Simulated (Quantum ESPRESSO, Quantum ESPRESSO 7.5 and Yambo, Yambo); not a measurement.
**Quasiparticle gap of TlBr (Pm-3m) in Yambo**

Aim: the G0W0 gap of TlBr (Pm-3m) on PBE, step by step.

Method: PBE and many-body steps on it, plane waves, in Quantum ESPRESSO 7.5 and Yambo 5.3.0.

## 1. Set-up

Symmetry: Pm-3m, No. 221, cubic system. Conventional cell: a = 3.980 Å, b = 3.980 Å, c = 3.980 Å, α = 90.00°, β = 90.00°, γ = 90.00°. Nearest to Tl lie 8 Br at 3.45 Å. Nearest to Br lie 8 Tl at 3.45 Å. Farther neighbours and most contacts between anions are not listed.

The cell and positions come from the Crystallography Open Database and are kept as given unless a step says otherwise. Spin-orbit coupling is left out unless a step names it.

## 2. Ground state

This step: Quantum ESPRESSO 7.5; DFT, PBE, plane waves, norm-conserving pseudopotentials.

The ground-state density comes first.

The input, pw.in:

```
&control
  calculation = 'scf'
  prefix = 'x'
  outdir = 'o'
  pseudo_dir = 'pseudo'
/
&system
  ibrav = 0
  nat = 2
  ntyp = 2
  ecutwfc = 54.0
  nbnd = 15
  force_symmorphic = .true.
/
&electrons
  conv_thr = 1e-10
  electron_maxstep = 80
  mixing_beta = 0.5
/
ATOMIC_SPECIES
  Tl 204.38 Tl.upf
  Br 79.904 Br.upf
CELL_PARAMETERS angstrom
  3.9800000000 0.0000000000 0.0000000000
  0.0000000000 3.9800000000 0.0000000000
  0.0000000000 0.0000000000 3.9800000000
ATOMIC_POSITIONS crystal
  Tl 0.0000000000 0.0000000000 0.0000000000
  Br 0.5000000000 0.5000000000 0.5000000000
K_POINTS automatic
  6 6 6 0 0 0
```

Run with:

```console
> OMP_NUM_THREADS=1 mpirun -n 4 pw.x -nk 4 -in pw.in > pw.out
```

Log:

```text
Program PWSCF v.7.5 starts

     This program is part of the open-source Quantum ESPRESSO suite
     for quantum simulation of materials; please cite
         "P. Giannozzi et al., J. Phys.:Condens. Matter 21 395502 (2009);
         "P. Giannozzi et al., J. Phys.:Condens. Matter 29 465901 (2017);
         "P. Giannozzi et al., J. Chem. Phys. 152 154105 (2020);
     in publications or presentations arising from this work. More details at
     Message from routine setup:
     using ibrav=0 with symmetry is DISCOURAGED, use correct ibrav instead

     G-vector sticks info

     bravais-lattice index     =            0
     lattice parameter (alat)  =       7.5211  a.u.
     unit-cell volume          =     425.4473 (a.u.)^3
     number of atoms/cell      =            2
     number of atomic types    =            2
     number of electrons       =        20.00
     number of Kohn-Sham states=           15
     kinetic-energy cutoff     =      54.0000  Ry
     charge density cutoff     =     216.0000  Ry
     scf convergence threshold =      1.0E-10
     mixing beta               =       0.5000
     number of iterations used =            8  plain     mixing
     Exchange-correlation= PBE
                           (   1   4   3   4   0   0   0)

     celldm(1)=   7.521110  celldm(2)=   0.000000  celldm(3)=   0.000000
     celldm(4)=   0.000000  celldm(5)=   0.000000  celldm(6)=   0.000000

     crystal axes: (cart. coord. in units of alat)
               a(1) = (   1.000000   0.000000   0.000000 )
               a(2) = (   0.000000   1.000000   0.000000 )
               a(3) = (   0.000000   0.000000   1.000000 )

     reciprocal axes: (cart. coord. in units 2 pi/alat)
               b(1) = (  1.000000  0.000000  0.000000 )
               b(2) = (  0.000000  1.000000  0.000000 )
               b(3) = (  0.000000  0.000000  1.000000 )
     Pseudo is Norm-conserving + core correction, Zval = 13.0
     Generated using ONCVPSP code by D. R. Hamann
     Using radial grid of 2032 points,  6 beta functions with:
     Pseudo is Norm-conserving + core correction, Zval =  7.0
     Generated using ONCVPSP code by D. R. Hamann
     Using radial grid of 1098 points,  6 beta functions with:
     Tl               13.00   204.38000     Tl( 1.00)
     Br                7.00    79.90400     Br( 1.00)

     48 Sym. Ops., with inversion, found

   Cartesian axes

     site n.     atom                  positions (alat units)
         1        Tl     tau(   1) = (   0.0000000   0.0000000   0.0000000  )
         2        Br     tau(   2) = (   0.5000000   0.5000000   0.5000000  )

     number of k points=    20
                       cart. coord. in units 2pi/alat
        k(    1) = (   0.0000000   0.0000000   0.0000000), wk =   0.0092593
        k(    2) = (   0.0000000   0.0000000   0.1666667), wk =   0.0555556
        k(    3) = (   0.0000000   0.0000000   0.3333333), wk =   0.0555556
        k(    4) = (   0.0000000   0.0000000  -0.5000000), wk =   0.0277778
        k(    5) = (   0.0000000   0.1666667   0.1666667), wk =   0.1111111
        k(    6) = (   0.0000000   0.1666667   0.3333333), wk =   0.2222222
        k(    7) = (   0.0000000   0.1666667  -0.5000000), wk =   0.1111111
        k(    8) = (   0.0000000   0.3333333   0.3333333), wk =   0.1111111
        k(    9) = (   0.0000000   0.3333333  -0.5000000), wk =   0.1111111
        k(   10) = (   0.0000000  -0.5000000  -0.5000000), wk =   0.0277778
     [... 8 further rows ...]
        k(   19) = (   0.3333333  -0.5000000  -0.5000000), wk =   0.0555556
        k(   20) = (  -0.5000000  -0.5000000  -0.5000000), wk =   0.0092593

     Dense  grid:    22887 G-vectors     FFT dimensions: (  36,  36,  36)

     Initial potential from superposition of free atoms

     starting charge      19.9950, renormalised to      20.0000
     Starting wfcs are   13 randomized atomic wfcs +    2 random wfcs

     per-process dynamical memory:    18.8 Mb

     Self-consistent Calculation

     iteration #  1     ecut=    54.00 Ry     beta= 0.50

     Threshold (ethr) on eigenvalues was too large:
     Diagonalizing with lowered threshold

     total energy              =    -153.18853904 Ry
     estimated scf accuracy    <       0.05601606 Ry

     iteration #  2     ecut=    54.00 Ry     beta= 0.50

     total energy              =    -153.20247959 Ry
     estimated scf accuracy    <       0.00331716 Ry

     iteration #  3     ecut=    54.00 Ry     beta= 0.50

     total energy              =    -153.20288525 Ry
     estimated scf accuracy    <       0.00048202 Ry

     iteration #  4     ecut=    54.00 Ry     beta= 0.50

     total energy              =    -153.20292986 Ry
     estimated scf accuracy    <       0.00001431 Ry

     iteration #  5     ecut=    54.00 Ry     beta= 0.50

     total energy              =    -153.20292925 Ry
     estimated scf accuracy    <       0.00000598 Ry

     iteration #  6     ecut=    54.00 Ry     beta= 0.50

     total energy              =    -153.20293013 Ry
     estimated scf accuracy    <       0.00000592 Ry

     iteration #  7     ecut=    54.00 Ry     beta= 0.50

     total energy              =    -153.20293057 Ry
     estimated scf accuracy    <       0.00000031 Ry

     iteration #  8     ecut=    54.00 Ry     beta= 0.50

     total energy              =    -153.20293065 Ry
     estimated scf accuracy    <          1.8E-09 Ry

     iteration #  9     ecut=    54.00 Ry     beta= 0.50

     total energy              =    -153.20293065 Ry
     estimated scf accuracy    <          3.1E-10 Ry

     iteration # 10     ecut=    54.00 Ry     beta= 0.50

     total energy              =    -153.20293065 Ry
     estimated scf accuracy    <          9.8E-10 Ry

     iteration # 11     ecut=    54.00 Ry     beta= 0.50

     End of self-consistent calculation

          k = 0.0000 0.0000 0.0000 (  2897 PWs)   bands (ev):

    -8.4065  -4.7715  -4.7715  -4.5946  -4.5946  -4.5946   0.6771   4.0290
     4.0290   4.0290  12.3471  12.3471  12.5534  12.5534  12.5534

          k = 0.0000 0.0000 0.1667 (  2869 PWs)   bands (ev):

    -8.3503  -4.7689  -4.7386  -4.6098  -4.6098  -4.5933   0.4487   4.1436
     4.1436   4.1859  10.5344  12.1829  12.1829  12.5219  13.8508

          k = 0.0000 0.0000 0.3333 (  2846 PWs)   bands (ev):

    -8.2323  -4.7637  -4.6750  -4.6399  -4.6399  -4.5905   0.0060   4.3918
     4.3918   4.7366   8.3753  11.4562  11.4562  12.9940  16.1945

          k = 0.0000 0.0000-0.5000 (  2874 PWs)   bands (ev):

     [... further k-points ...]

     highest occupied, lowest unoccupied level (ev):     5.3267    7.1898

!    total energy              =    -153.20293065 Ry
     estimated scf accuracy    <          9.6E-12 Ry

     The total energy is the sum of the following terms:
     one-electron contribution =     -30.89297102 Ry
     hartree contribution      =      28.05995662 Ry
     xc contribution           =     -48.72491972 Ry
     ewald contribution        =    -101.64499653 Ry

     convergence has been achieved in  11 iterations

     XML data file, charge density, pseudopotentials, collected wavefunctions

=------------------------------------------------------------------------------=
   JOB DONE.
=------------------------------------------------------------------------------=
```

It took 6.6 s on 4 MPI ranks of Arm Neoverse N1, shared host; peak memory 0.23 GiB.

This step gave:

| Quantity | Value |
| --- | --- |
| total energy | -2084.4321 eV |
| gap | 1.863 eV |
| k of the valence top | 0, 0, -0.5 |
| k of the conduction bottom | 0, 0, -0.5 |
| least direct gap | 1.863 eV |

The gap is direct, at (0.000, 0.000, -0.500).

## 3. Bands along the symmetry lines

Levels along a band path, at the cheap level, show where the edges lie and whether the meshes to come will hold them.

The input, pw.in:

```
&control
  calculation = 'bands'
  prefix = 'x'
  outdir = 'o'
  pseudo_dir = 'pseudo'
/
&system
  ibrav = 0
  nat = 2
  ntyp = 2
  ecutwfc = 54.0
  nbnd = 16
  force_symmorphic = .true.
/
&electrons
  conv_thr = 1e-9
  electron_maxstep = 80
  diago_full_acc = .true.
  diago_thr_init = 5e-6
/
ATOMIC_SPECIES
  Tl 204.38 Tl.upf
  Br 79.904 Br.upf
CELL_PARAMETERS angstrom
  3.9800000000 0.0000000000 0.0000000000
  0.0000000000 3.9800000000 0.0000000000
  0.0000000000 0.0000000000 3.9800000000
ATOMIC_POSITIONS crystal
  Tl 0.0000000000 0.0000000000 0.0000000000
  Br 0.5000000000 0.5000000000 0.5000000000
K_POINTS crystal
  50
  0.00000000 0.00000000 0.00000000 1
  0.00000000 0.06250000 0.00000000 1
  0.00000000 0.12500000 0.00000000 1
  0.00000000 0.18750000 0.00000000 1
  0.00000000 0.25000000 0.00000000 1
  0.00000000 0.31250000 0.00000000 1
  0.00000000 0.37500000 0.00000000 1
  0.00000000 0.43750000 0.00000000 1
  0.00000000 0.50000000 0.00000000 1
  0.06250000 0.50000000 0.00000000 1
  0.12500000 0.50000000 0.00000000 1
  0.18750000 0.50000000 0.00000000 1
  0.25000000 0.50000000 0.00000000 1
  0.31250000 0.50000000 0.00000000 1
  0.37500000 0.50000000 0.00000000 1
  0.43750000 0.50000000 0.00000000 1
  0.50000000 0.50000000 0.00000000 1
  0.43750000 0.43750000 0.00000000 1
  0.37500000 0.37500000 0.00000000 1
  0.31250000 0.31250000 0.00000000 1
  0.25000000 0.25000000 0.00000000 1
  0.18750000 0.18750000 0.00000000 1
  0.12500000 0.12500000 0.00000000 1
  0.06250000 0.06250000 0.00000000 1
  0.00000000 0.00000000 0.00000000 1
  0.06250000 0.06250000 0.06250000 1
  0.12500000 0.12500000 0.12500000 1
  0.18750000 0.18750000 0.18750000 1
  0.25000000 0.25000000 0.25000000 1
  0.31250000 0.31250000 0.31250000 1
  0.37500000 0.37500000 0.37500000 1
  0.43750000 0.43750000 0.43750000 1
  0.50000000 0.50000000 0.50000000 1
  0.43750000 0.50000000 0.43750000 1
  0.37500000 0.50000000 0.37500000 1
  0.31250000 0.50000000 0.31250000 1
  0.25000000 0.50000000 0.25000000 1
  0.18750000 0.50000000 0.18750000 1
  0.12500000 0.50000000 0.12500000 1
  0.06250000 0.50000000 0.06250000 1
  0.00000000 0.50000000 0.00000000 1
  0.50000000 0.50000000 0.50000000 1
  0.50000000 0.50000000 0.43750000 1
  0.50000000 0.50000000 0.37500000 1
  0.50000000 0.50000000 0.31250000 1
  0.50000000 0.50000000 0.25000000 1
  0.50000000 0.50000000 0.18750000 1
  0.50000000 0.50000000 0.12500000 1
  0.50000000 0.50000000 0.06250000 1
  0.50000000 0.50000000 0.00000000 1
```

Log:

```text
[banner, memory and clock lines left out]
Program PWSCF v.7.5 starts

     Atomic positions and unit cell read from directory:
     o/x.save/

     Message from routine setup:
     using ibrav=0 with symmetry is DISCOURAGED, use correct ibrav instead

     G-vector sticks info

     bravais-lattice index     =            0
     lattice parameter (alat)  =       7.5211  a.u.
     unit-cell volume          =     425.4473 (a.u.)^3
     number of atoms/cell      =            2
     number of atomic types    =            2
     number of electrons       =        20.00
     number of Kohn-Sham states=           16
     kinetic-energy cutoff     =      54.0000  Ry
     charge density cutoff     =     216.0000  Ry
     Exchange-correlation= PBE
                           (   1   4   3   4   0   0   0)

     celldm(1)=   7.521110  celldm(2)=   0.000000  celldm(3)=   0.000000
     celldm(4)=   0.000000  celldm(5)=   0.000000  celldm(6)=   0.000000

     crystal axes: (cart. coord. in units of alat)
               a(1) = (   1.000000   0.000000   0.000000 )
               a(2) = (   0.000000   1.000000   0.000000 )
               a(3) = (   0.000000   0.000000   1.000000 )

     reciprocal axes: (cart. coord. in units 2 pi/alat)
               b(1) = (  1.000000  0.000000  0.000000 )
               b(2) = (  0.000000  1.000000  0.000000 )
               b(3) = (  0.000000  0.000000  1.000000 )
     Pseudo is Norm-conserving + core correction, Zval = 13.0
     Generated using ONCVPSP code by D. R. Hamann
     Using radial grid of 2032 points,  6 beta functions with:
     Pseudo is Norm-conserving + core correction, Zval =  7.0
     Generated using ONCVPSP code by D. R. Hamann
     Using radial grid of 1098 points,  6 beta functions with:
     Tl               13.00   204.38000     Tl( 1.00)
     Br                7.00    79.90400     Br( 1.00)

     48 Sym. Ops., with inversion, found

   Cartesian axes

     site n.     atom                  positions (alat units)
         1        Tl     tau(   1) = (   0.0000000   0.0000000   0.0000000  )
         2        Br     tau(   2) = (   0.5000000   0.5000000   0.5000000  )

     number of k points=    50
                       cart. coord. in units 2pi/alat
        k(    1) = (   0.0000000   0.0000000   0.0000000), wk =   0.0400000
        k(    2) = (   0.0000000   0.0625000   0.0000000), wk =   0.0400000
        k(    3) = (   0.0000000   0.1250000   0.0000000), wk =   0.0400000
[...]
[... 38 further rows ...]
        k(   49) = (   0.5000000   0.5000000   0.0625000), wk =   0.0400000
        k(   50) = (   0.5000000   0.5000000   0.0000000), wk =   0.0400000

     Dense  grid:    22887 G-vectors     FFT dimensions: (  36,  36,  36)

     The potential is recalculated from file :
     o/x.save/charge-density

     Starting wfcs are   13 randomized atomic wfcs +    3 random wfcs

     Band Structure Calculation

     End of band structure calculation

          k = 0.0000 0.0000 0.0000 (  2897 PWs)   bands (ev):

    -8.4065  -4.7714  -4.7714  -4.5946  -4.5946  -4.5946   0.6771   4.0290
     4.0290   4.0290  12.3471  12.3471  12.5534  12.5534  12.5534  16.4748

          k = 0.0000 0.0625 0.0000 (  2865 PWs)   bands (ev):

    -8.3981  -4.7710  -4.7664  -4.5969  -4.5969  -4.5944   0.6422   4.0461
[...]
k = 0.0000 0.1250 0.0000 (  2857 PWs)   bands (ev):

[...]
k = 0.5000 0.5000 0.0625 (  2828 PWs)   bands (ev):

[...]
k = 0.5000 0.5000 0.0000 (  2832 PWs)   bands (ev):

    -8.0569  -4.6987  -4.6379  -4.6379  -4.5985  -4.5434   1.5778   2.4022
     2.4022   4.6131  10.2024  10.2024  12.7118  13.0282  15.6691  15.8488

     XML data file, pseudopotentials, collected wavefunctions
```

Wall time 4.6 s (4 MPI ranks); peak memory 0.2 GiB; 18 s of CPU time.

Numbers from this step:

```
gap                        : 1.863 eV
k of the valence top       : 0, 0.5, 0
k of the conduction bottom : 0, 0.5, 0
least direct gap           : 1.863 eV
```

The gap is 1.863 eV, as in the run before at this level.

The electronic bands at the labelled points (eV, zero at the top of the highest filled band):

```
    point  band 7  band 8  band 9  band 10  band 11  band 12  band 13  band 14
        Γ   -4.65   -1.30   -1.30    -1.30     7.02     7.02     7.23     7.23
  halfway   -5.10   -1.06   -1.06    -0.92     4.08     6.49     6.49     7.40
        X   -5.53   -0.80   -0.80     0.00     1.86     5.77     5.77     8.04
  halfway   -5.00   -2.09   -1.12    -0.76     3.40     5.11     6.39     8.69
        M   -3.75   -2.92   -2.92    -0.71     4.88     4.88     7.39     7.70
  halfway   -4.99   -2.18   -0.91    -0.37     3.63     5.45     6.50     8.66
        Γ   -4.65   -1.30   -1.30    -1.30     7.02     7.02     7.23     7.23
  halfway   -4.73   -1.84   -1.84    -0.57     4.45     4.45     4.91    10.01
        R   -2.76   -1.92   -1.92    -1.92     2.15     2.15     2.15    12.81
  halfway   -4.47   -2.06   -1.43    -1.39     3.49     3.65     5.83     9.77
        X   -5.53   -0.80   -0.80     0.00     1.86     5.77     5.77     8.04
jump to R   -2.76   -1.92   -1.92    -1.92     2.15     2.15     2.15    12.81
  halfway   -3.34   -2.49   -2.49    -1.38     3.42     3.42     4.13     9.71
        M   -3.75   -2.92   -2.92    -0.71     4.88     4.88     7.39     7.70
```

The electronic bands as a text plot (rows in eV, shown from -8.0 to 7.2 only):

```
    6.9 |+++         +  +++   +++++                             +
    6.3 |+  +++    ++      +++ +++ +++               ++++      +
    5.6 | +    ++++         ++++                    +   ++
    5.0 |  +       +++++++++         ++++++           ++      + +
    4.4 |   +        +  ++    +         ++        ++ +       + +
    3.7 |                 ++++            +++    +  +        ++
    3.1 |    +     ++                      ++    +++ +++    +
    2.5 |     +   +                          +  ++      + ++
    1.8 |      +++                            ++         +
    1.2 |
    0.6 |
   -0.1 |      ****         **        **                **
   -0.7 |   ********************     *  **           *****     **
   -1.3 |****     * *     *   ********    *       ******    ***
   -2.0 |          ***      ***       ****************    **
   -2.6 |            ** ****                  ***         * *****
   -3.2 |              *                     *   *         ****
   -3.9 |             ****                 **     **           **
   -4.5 |**          *    *     *****   ***         *
   -5.1 |  ****   ***      *****     ***             ***
   -5.8 |      ***                                      **
   -6.4 |
   -7.0 |
   -7.7 |
         Γ      X      M          Γ            R        X|R     M
```

(Continued in part 2 of 3.)

[Paths, hosts, dates, memory and timing lines, banners, echoed tables and standing remarks are left out of the program output.]

[Logs are printed without paths, hosts, clocks, repeated set-up lines and the standing remarks that a program may print on its own settings, such as how far it seeks lower states.]

[Runs of the session that timed out or met a known fault of the program may be left out.]

[Hosts, paths, dates, database ids (printed as entryN), source tags and the programs' standing remarks are cut or masked in the printed files.]
